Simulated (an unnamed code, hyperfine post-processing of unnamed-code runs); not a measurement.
# Muon sites in PbF2, part 2 of 2

Aim: the sites at which an implanted muon comes to rest in PbF2, and what a muon-spin experiment would see there. The muon is a hydrogen atom in the runs.

unnamed code; PBE.

So far. Step 2 (Start at (0.008, 0.005, 0.467), cell charge +1): With ¹⁹F at 1.14 Å and ¹⁹F at 1.15 Å as the nearest spin-1/2 nuclei, the zero-field signal is simulated from their dipoles alone. Step 3 (Start at (0.008, 0.005, 0.467), neutral cell): Nearest to the muon at the end: F 2.58 Å, F 2.58 Å, F 2.58 Å, F 2.58 Å, F 2.58 Å, F 2.58 Å. The cell keeps 1.00 μB; muon coupling A_iso 4516 MHz.

The database entry behind the starting cell differs from later determinations by our own check (0.1 to 0.3 % short, probably kX units), so it need not match the best structure at ambient conditions.

## Step 5: Start at (0.500, 0.750, 0.750), neutral cell

Level of this step: DFT, PBE, plane-wave PAW, PAW set soft_2, collinear spin, scalar-relativistic (unnamed code).

The electron is added to the relaxed positive state, to see whether it binds there.

File input.yaml:

```yaml
crystal:
  lattice:
    - [5.92732, 0.0, 0.0]
    - [0.0, 5.92732, 0.0]
    - [0.0, 0.0, 5.92732]
  atoms:
    - { symbol: Pb, position: [0.0, -0.0016609861, -0.0016609861] }
    - { symbol: Pb, position: [0.5, 0.4665499851, 0.0334500149] }
    - { symbol: Pb, position: [0.5, 0.0334500149, 0.4665499851] }
    - { symbol: Pb, position: [0.0, 0.5016609861, 0.5016609861] }
    - { symbol: F, position: [0.6933771797, 0.75, 0.75] }
    - { symbol: F, position: [0.2499719118, 0.25, 0.75] }
    - { symbol: F, position: [0.2499719118, 0.75, 0.25] }
    - { symbol: F, position: [0.7751667593, 0.25, 0.25] }
    - { symbol: F, position: [0.2248332407, 0.25, 0.25] }
    - { symbol: F, position: [0.7500280882, 0.75, 0.25] }
    - { symbol: F, position: [0.7500280882, 0.25, 0.75] }
    - { symbol: F, position: [0.3066228203, 0.75, 0.75] }
    - { symbol: H, position: [0.5, 0.75, 0.75], spin: 0.8 }
magnetization:
  spin_polarized: true
kpoints:
  mp_grid: { grid: [2, 2, 2] }
scf:
  lower_state_search: "off"
  occupations: { method: fermi_dirac, width: 0.02 }
hamiltonian:
  xc: pbe
output:
  efg: { contact_densities: true }
  forces: true
# [... lines on directions and stored grids left out ...]
relax:
  f_tol: 0.03
  max_steps: 35
```

Run with:

```bash
> dft run input.yaml --threads 2 --pin off --max-ram 5120MiB --backend cpu --events-out ev --progress --plain --runs-dir out
```

Numbers of over 12 decimals in the logs are rounded to 6 here.

Output:

```text
[...]
Crystal: 13 atoms, lattice volume = 208.245 Å³
Basis set: ecut = 420 eV, 4067 PW (Γ), exchange–correlation on 80×80×80 points (8 copies of the dense FFT grid, shifted against one another)
Bands: 70, of which v1, the nominal top of the filled ones, is band 57 counted from 1 (56 counted from 0)
Symmetry: 8 space group operations
[...]
k-points: 6 of 8
[...]
Starting moments: Σ|m| = 0.8 μB on 1 of 13 sites
[...]
SCF iter   1: F=—  HF=-54115.281903 eV  |F-HF|=—  |Δ(HF+E_count)|=         —  Δρ=4.17e-2 (↑4.17e-2 ↓3.94e-2)  dr2=1.20e1  dr2_m=2.41e-1  M=0.111 μB ∫|m|=0.270 μB  β_m=0.30  ethr=3.10e-3  ⟨swp⟩=6.0  Hψ=3181  notcnv=0  defer=4
[...]
spin=Collinear: Kerker preconditioning applied to the charge; magnetization (m = ρ↑ − ρ↓) channel mixes plain (no charge-response kernel on spin).
[...]
atom   4  Pb V_zz =    +6.804980   η = 0.4692   by run symmetry: allowed
[...]
--- Band table (eV; the first three rows and the last of 12) ---
[...]
--- Relaxed structure (6 steps of the walk, 6 accepted, 0 SCFs on fresh bases) ---
  F+E_penalty+E_count = -54111.73100757 eV   max|allowed force component| = 1.849e-2 eV/Å
  atoms:
    - { symbol: Pb, position: [0, -0.00601848, -0.00601848] }
    - { symbol: Pb, position: [0.5, 0.457310, 0.042690] }
    - { symbol: Pb, position: [0.5, 0.042690, 0.457310] }
    - { symbol: Pb, position: [0, 0.506018, 0.506018] }
    - { symbol: F, position: [0.692982, 0.750000, 0.750000] }
    - { symbol: F, position: [0.246506, 0.25, 0.750000] }
    - { symbol: F, position: [0.246506, 0.750000, 0.25] }
    - { symbol: F, position: [0.795286, 0.25, 0.25] }
    - { symbol: F, position: [0.204714, 0.25, 0.25] }
    - { symbol: F, position: [0.753494, 0.750000, 0.25] }
    - { symbol: F, position: [0.753494, 0.25, 0.750000] }
    - { symbol: F, position: [0.307018, 0.750000, 0.750000] }
    - { symbol: H, position: [0.5, 0.750000, 0.750000] }
[key lines of the parts left out:]
SCF converged after 7 iterations
Magnetization: -0.0000 μB (56.5000 up, 56.5000 down)
Free energy (F): -54111.731008 eV
Fermi energy:    9.605349 eV
```

Wall time 38 s (2 threads of Arm Neoverse V2, shared host); peak memory 0.63 GiB; 73 s of CPU time.

Step by step:

```tsv
step	energy less that of the first step (eV)	largest force component (eV/Å)
1	0.0000	0.1397
2	-0.0307	0.1837
3	-0.0376	0.1507
4	-0.0466	0.0708
5	-0.0477	0.0571
6	-0.0483	0.0185
```

The run keeps the 8 symmetry operations that it works with, so distortions that break them were not tested.

The atoms that moved most (Å):

```tsv
atom	dx	dy	dz	length
F9	-0.119	0.000	0.000	0.119
F8	0.119	0.000	0.000	0.119
Pb3	0.000	0.055	-0.055	0.077
Pb2	0.000	-0.055	0.055	0.077
Pb1	0.000	-0.026	-0.026	0.037
Pb4	0.000	0.026	0.026	0.037
F10	0.021	0.000	0.000	0.021
F11	0.021	0.000	0.000	0.021
```

Final coordinates:

```cif
data_structure
_symmetry_space_group_name_H-M 'P 1'
_symmetry_Int_Tables_number 1
_cell_length_a 5.9273
_cell_length_b 5.9273
_cell_length_c 5.9273
_cell_angle_alpha 90.000
_cell_angle_beta 90.000
_cell_angle_gamma 90.000
_cell_volume 208.25
loop_
_atom_site_label
_atom_site_type_symbol
_atom_site_fract_x
_atom_site_fract_y
_atom_site_fract_z
_atom_site_occupancy
Pb1 Pb 0.00000 0.99398 0.99398 1
Pb2 Pb 0.50000 0.45731 0.04269 1
Pb3 Pb 0.50000 0.04269 0.45731 1
Pb4 Pb 0.00000 0.50602 0.50602 1
F5 F 0.69298 0.75000 0.75000 1
F6 F 0.24651 0.25000 0.75000 1
F7 F 0.24651 0.75000 0.25000 1
F8 F 0.79529 0.25000 0.25000 1
F9 F 0.20471 0.25000 0.25000 1
F10 F 0.75349 0.75000 0.25000 1
F11 F 0.75349 0.25000 0.75000 1
F12 F 0.30702 0.75000 0.75000 1
H13 H 0.50000 0.75000 0.75000 1
```

Nearest to the muon at the end: F 1.14 Å, F 1.14 Å, Pb 2.45 Å, Pb 2.45 Å, F 3.32 Å, F 3.32 Å. The cell's moment is 0.00 μB: the start moment was lost and the run ended unpolarised, so it gives no muonium coupling; whether a polarised solution lies lower at this site wasn't tested.

## Step 6: The sites together

```tsv
start	cell charge	energy above the lowest of this charge (eV)	nearest atoms (Å)	A_iso (MHz)	Δ (μs⁻¹)
1	+1	0.00	F 1.14, F 1.15	-	1.511
1	0	0.00	F 2.58, F 2.58	4516	-
2	+1	0.00	F 1.15, F 1.15	-	1.509
2	0	0.48	F 1.14, F 1.14	-	-
```

## Step 7: What came out

| Quantity | Value |
| --- | --- |
| lowest site found, positive muon | F 1.14, F 1.15 Å; Δ 1.511 μs⁻¹ |
| lowest site found, muonium | F 2.58, F 2.58 Å; A_iso 4516 MHz |

**Reading.** The positive muon sits between two fluorines, the F–μ–F state. The lowest neutral state keeps 101 % of free muonium's measured coupling (4463 MHz, which PBE overshoots by a few per cent), a compact atom in a cage. In zero field the polarisation of the positive muon would oscillate slowly, by dipolar coupling to the two nearest spins. Free of nuclear spins, muonium would precess near 14 MHz per mT in a weak transverse field; couplings to neighbouring nuclei split and damp that line. Two starts end with the same nearest neighbours, probably on sites alike in the crystal; the cell's shape and the force tolerance can still part their energies a little. Only a few starting points were tried, so a lower site may exist. The muon is held at rest: its zero-point motion, several tenths of an eV, can reorder sites and changes contact couplings. A charged cell sits in a uniform background, and the muon's images lie only 5.9 Å apart, which can shift site energies by tenths of an eV. Semilocal functionals tend to spread the electron of a neutral centre too far.

[Logs are printed without paths, hosts, clocks, repeated set-up lines and the standing remarks that a program may print on its own settings, such as how far it seeks lower states.]

[Hosts, paths, dates, database ids (printed as entryN), source tags and the programs' standing remarks are cut or masked in the printed files.]
